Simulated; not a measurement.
# How fast states decay through GeS, part 2 of 2

How good a tunnel barrier is GeS, and along which direction does it leak most?

PBE DFT, plane waves, PAW files (the session's first sound run).

So far. Step 3 (Complex bands, plane (010)): At the listed wavevectors the last open channel is at -0.04 eV and the next at +0.56 eV on the grid. At +0.26 eV, the grid energy nearest the filling level (the middle of the gap on the SCF mesh), the slowest state at the listed wavevectors decays with κ = 0.0807 Å⁻¹, its amplitude falling by e over 12 Å. Through 1 nm of this crystal that state's transmission falls by exp(−2 × 0.0807 Å⁻¹ × 10 Å) = 0.20.

## Step 5: Decaying states in the gap, plane (001)

Level of this step: PBE DFT, plane waves, PAW files; complex bands by layer matching along the plane's normal.

The same for the (001) plane, at (0, 0), (-0.5, 0) and (0.5, 0) (two of them one point), to see how the decay depends on direction.

File input.yaml:

```yaml
crystal:
  lattice:
    - [5.8575278972, 0.0, 0.0]
    - [1.2772678828, 3.6512807708, 0.0]
    - [0.0, 0.0, 3.86175071]
  atoms:
    - { symbol: Ge, position: [0.2766003, 0.86169985, 0.75] }
    - { symbol: Ge, position: [0.7233997, 0.13830015, 0.25] }
    - { symbol: S, position: [0.70180656, 0.64909672, 0.75] }
    - { symbol: S, position: [0.29819344, 0.35090328, 0.25] }
kpoints:
  mp_grid: { grid: [6, 6, 6] }
scf:
  occupations: { method: fixed }
hamiltonian:
  xc: pbe
output:
  eigenvalues: true
  transmission:
    leads: [[0, 0]]
    kpoints: [[0.0, 0.0], [-0.5, 0.0], [0.5, 0.0]]
    e_range: [-1.0, 1.49]
    de: 0.06
```

Launch:

```
> dft run input.yaml --threads 2 --pin off --max-ram 4096MiB --backend cpu --events-out ev --progress --plain --runs-dir out
```

Numbers of over 12 decimals in the logs are rounded to 6 here.

The log of the run:

```text
[...]
Crystal: 4 atoms, lattice volume = 82.593 Å³
Basis set: ecut = 420 eV, 1637 PW (Γ)
Bands: 24, of which v1, the nominal top of the filled ones, is band 20 counted from 1 (19 counted from 0)
Symmetry: 8 space group operations
[...]
k-points: 52 of 216
[...]
SCF iter   1: F=—  HF=-10394.969284 eV  |F-HF|=—  |Δ(HF+E_count)|=         —  Δρ=1.97e-3  dr2=6.28e-3  ethr=1.77e-3  ⟨swp⟩=4.7  Hψ=4794  notcnv=0  defer=79
[...]
SCF iter   7: F=-10394.967630 eV  HF=-10394.967630 eV  |F-HF|=8.73e-10  |Δ(HF+E_count)|=   1.21e-7  Δρ=1.89e-6  dr2=3.30e-9  ethr=2.50e-10  ⟨swp⟩=4.2  Hψ=3859  notcnv=0
SCF 1 converged in 7 iterations: F = -10394.967630 eV  dr2 = 3.30e-9
[...]
transmission: 5 of 15 steps passed
transmission: 10 of 15 steps passed
transmission: 15 of 15 steps passed
SCF converged after 7 iterations
Free energy (F): -10394.967630 eV
[...]
Internal energy: -10394.967630 eV  (E = F + TS)
E sigma→0 (E₀):  -10394.967630 eV
Fermi energy:    7.678963 eV
[...]
--- Band table (eV; the first three rows and the last of 52) ---
  k-point 0: bands = [... 16 lower, 3.8446, 5.2852, 5.7455, 7.0573, 11.2588, 11.9917, 12.4419, 12.7122]
  k-point 1: bands = [... 16 lower, 4.0740, 5.4536, 6.2214, 6.7746, 10.8722, 11.1334, 11.4988, 12.3696]
  k-point 2: bands = [... 16 lower, 4.7149, 5.7696, 6.4086, 7.0774, 9.3346, 9.3989, 10.2906, 10.5016]
  k-point 51: bands = [... 16 lower, 5.4110, 5.4110, 6.8064, 6.8064, 9.6494, 9.6494, 9.6702, 9.6702]
--- Transmission ---
  basis      : 189 plane waves across, 5 finite elements along
  points     : 3, as listed
[...]
crystal 0  : Ge2S2, at the sites [0, 0], period 3.8618 Å: whole cells are its period
[...]
channels       : 0.000000e0 a spin
[...]
slowest decay  : 0.0730 /Å at (-0.5000, 0.0000)
```

Wall time 42 s (2 threads of Arm Neoverse N1, shared host); peak memory 0.52 GiB; 81 s of CPU time.

Numbers from this step:

```yaml
decay_constant_at_the_filling_level_zone_centre: 0.1348 Å⁻¹
decay_constant_at_the_filling_level_slowest_listed_point: 0.073 Å⁻¹
```

K parallel (0, 0); values up to 1.5 1/Å, a degenerate pair printed once or twice; energies at which all values exceed this have no row. Im kz of the slowest decaying states against energy, zero at the highest filled level on the SCF mesh:

```
energy (eV)  decay 1 (Å⁻¹)  decay 2 (Å⁻¹)  decay 3 (Å⁻¹)  decay 4 (Å⁻¹)
     -1.000          0.279          0.498          0.644           1.30
     -0.880          0.285          0.487          0.635           1.29
     -0.820          0.287          0.482          0.631           1.28
     -0.700          0.291          0.469          0.622           1.26
     -0.580          0.102          0.292          0.455          0.614
     -0.520          0.160          0.292          0.447          0.611
     -0.400          0.240          0.291          0.427          0.603
     -0.340         0.0233          0.276          0.291          0.413
     -0.220         0.0815          0.288          0.362          0.593
     -0.100          0.107          0.283          0.376          0.587
     -0.040          0.115          0.281          0.382          0.583
      0.020          0.122          0.278          0.387          0.580
      0.080          0.127          0.275          0.392          0.577
      0.200          0.133          0.267          0.401          0.571
      0.260          0.135          0.263          0.405          0.568
      0.380          0.135          0.253          0.412          0.562
      0.500          0.132          0.242          0.419          0.557
      0.560          0.129          0.236          0.421          0.554
      0.680          0.120          0.222          0.427          0.548
      0.800          0.107          0.205          0.432          0.542
      0.860         0.0981          0.196          0.434          0.540
      0.980         0.0734          0.176          0.438          0.534
      1.040         0.0546          0.164          0.440          0.531
      1.160          0.136          0.444          0.525          0.976
      1.280         0.0987          0.448          0.519          0.952
      1.340         0.0718          0.450          0.516          0.939
      1.460          0.454          0.510          0.912           1.37
```

K parallel (-0.5, 0); values up to 1.5 1/Å, a degenerate pair printed once or twice; energies at which all values exceed this have no row. Table of Im kz of the slowest decaying states by energy, zero at the highest filled level on the SCF mesh:

```
energy (eV)  decay 1 (Å⁻¹)  decay 2 (Å⁻¹)  decay 3 (Å⁻¹)  decay 4 (Å⁻¹)
     -1.000          0.287          0.439          0.625          0.912
     -0.820          0.301          0.397          0.585          0.891
     -0.640          0.247          0.309          0.546          0.871
     -0.460          0.313          0.351          0.512          0.851
     -0.280          0.314          0.399          0.480          0.831
     -0.100          0.311          0.431          0.447          0.812
      0.020          0.015          0.308          0.417          0.451
      0.080         0.0428          0.306          0.397          0.462
      0.200         0.0662          0.301          0.341          0.489
      0.380         0.0812          0.215          0.291          0.547
      0.560         0.0836          0.278          0.554          0.677
      0.740         0.0749          0.262          0.492          0.714
      0.920         0.0503          0.242          0.463          0.712
      1.100          0.219          0.442          0.696          0.741
      1.280          0.189          0.423          0.680          0.748
      1.460          0.151          0.406          0.665          0.752
```

K parallel (-0.5, 0). The Re kz of states that move upwards by energy, zero at the highest filled level on the SCF mesh:

```
energy (eV)  channel 1 (Å⁻¹)  channel 2 (Å⁻¹)  channel 3 (Å⁻¹)
     -1.000           -0.517            0.312            0.768
     -0.880           -0.418            0.335            0.811
     -0.760           -0.782           -0.289            0.358
     -0.640           -0.751            0.381                -
     -0.520           -0.723            0.404                -
     -0.400           -0.696            0.429                -
     -0.280           -0.668            0.455                -
     -0.160           -0.638            0.484                -
     -0.040           -0.601            0.521                -
      0.020                -                -                -
      0.080                -                -                -
      0.200                -                -                -
      0.260                -                -                -
      0.380                -                -                -
      0.500                -                -                -
      0.620            0.200                -                -
      0.740            0.284                -                -
      0.860            0.347                -                -
      0.980            0.399                -                -
      1.100           -0.526            0.445            0.620
      1.220           -0.496            0.486            0.655
      1.340           -0.472            0.524            0.683
      1.460           -0.451            0.559            0.708
```

K parallel (0.5, 0); values up to 1.5 1/Å, a degenerate pair printed once or twice; energies at which all values exceed this have no row. Im kz of the slowest decaying states against energy, zero at the highest filled level on the SCF mesh:

```
energy (eV)  decay 1 (Å⁻¹)  decay 2 (Å⁻¹)  decay 3 (Å⁻¹)  decay 4 (Å⁻¹)
     -1.000          0.287          0.439          0.625          0.912
     -0.880          0.297          0.415          0.599          0.898
     -0.820          0.301          0.397          0.585          0.891
     -0.700          0.307          0.332          0.559          0.877
     -0.580          0.296          0.311          0.534          0.864
     -0.520          0.312          0.327          0.523          0.857
     -0.400          0.314          0.369          0.501          0.844
     -0.340          0.314          0.385          0.491          0.838
     -0.220          0.313          0.411          0.470          0.825
     -0.100          0.311          0.431          0.447          0.812
     -0.040          0.310          0.433          0.441          0.806
      0.020          0.015          0.308          0.417          0.451
      0.080         0.0428          0.306          0.397          0.462
      0.200         0.0662          0.301          0.341          0.489
      0.260         0.0730          0.298          0.305          0.506
      0.380         0.0812          0.215          0.291          0.547
      0.500         0.0452         0.0840          0.282          0.632
      0.560         0.0836          0.278          0.554          0.677
      0.680         0.0791          0.268          0.505          0.705
      0.800         0.0691          0.256          0.481          0.720
      0.860         0.0612          0.249          0.471          0.718
      0.980         0.0337          0.235          0.455          0.707
      1.040          0.227          0.448          0.701          0.738
      1.160          0.210          0.435          0.691          0.744
      1.280          0.189          0.423          0.680          0.748
      1.340          0.178          0.417          0.675          0.749
      1.460          0.151          0.406          0.665          0.752
```

K parallel (0.5, 0). The Re kz of states that move upwards by energy, zero at the highest filled level on the SCF mesh:

```
energy (eV)  channel 1 (Å⁻¹)  channel 2 (Å⁻¹)  channel 3 (Å⁻¹)
     -1.000           -0.517            0.312            0.768
     -0.940           -0.468            0.324            0.791
     -0.880           -0.418            0.335            0.811
     -0.820           -0.798           -0.361            0.346
     -0.760           -0.782           -0.289            0.358
     -0.640           -0.751            0.381                -
     -0.580           -0.737            0.393                -
     -0.520           -0.723            0.404                -
     -0.460           -0.709            0.417                -
     -0.400           -0.696            0.429                -
     -0.340           -0.682            0.442                -
     -0.280           -0.668            0.455                -
     -0.220           -0.654            0.469                -
     -0.160           -0.638            0.484                -
     -0.040           -0.601            0.521                -
      0.020                -                -                -
      0.080                -                -                -
      0.140                -                -                -
      0.200                -                -                -
      0.260                -                -                -
      0.320                -                -                -
      0.380                -                -                -
      0.440                -                -                -
      0.500                -                -                -
      0.620            0.200                -                -
      0.680            0.246                -                -
      0.740            0.284                -                -
      0.800            0.317                -                -
      0.860            0.347                -                -
      0.920            0.374                -                -
      0.980            0.399                -                -
      1.040           -0.551            0.422            0.593
      1.100           -0.526            0.445            0.620
      1.220           -0.496            0.486            0.655
      1.280           -0.484            0.505            0.669
      1.340           -0.472            0.524            0.683
      1.400           -0.462            0.542            0.696
      1.460           -0.451            0.559            0.708
```

At the listed wavevectors the last open channel is at -0.04 eV and the next at +0.56 eV on the grid. At +0.26 eV, the grid energy nearest the filling level (the middle of the gap on the SCF mesh), the slowest state at the listed wavevectors decays with κ = 0.073 Å⁻¹, its amplitude falling by e over 14 Å; the first such run, plane (010), gave 0.0807 Å⁻¹.

## Step 6: What came out

| Quantity | Value |
| --- | --- |
| band gap | 0.493 eV |
| least decay constant at mid-gap, normal to (010) | 0.0807 Å⁻¹ |
| least decay constant at mid-gap, normal to (001) | 0.073 Å⁻¹ |
| least decay constant on a mesh, normal to (010) | 0.0823 Å⁻¹ |

What this shows: With PBE, the slowest decay at the wavevectors tried is κ = 0.073 Å⁻¹, normal to (001). Through such a film the transmission near mid-gap falls as exp(−2κd), a factor of ten every 16 Å. The directions tried decay at nearly the same rate. A free electron under a barrier of half the gap would need a mass of 0.082 mₑ to decay at this rate. The slowest decay isn't at the zone centre. A semilocal functional narrows gaps, so real decay constants are likely larger.

[Logs are printed without paths, hosts, clocks, repeated set-up lines and the standing remarks that a program may print on its own settings, such as how far it seeks lower states.]

[Hosts, paths, dates, database ids (printed as entryN), source tags and the programs' standing remarks are cut or masked in the printed files.]
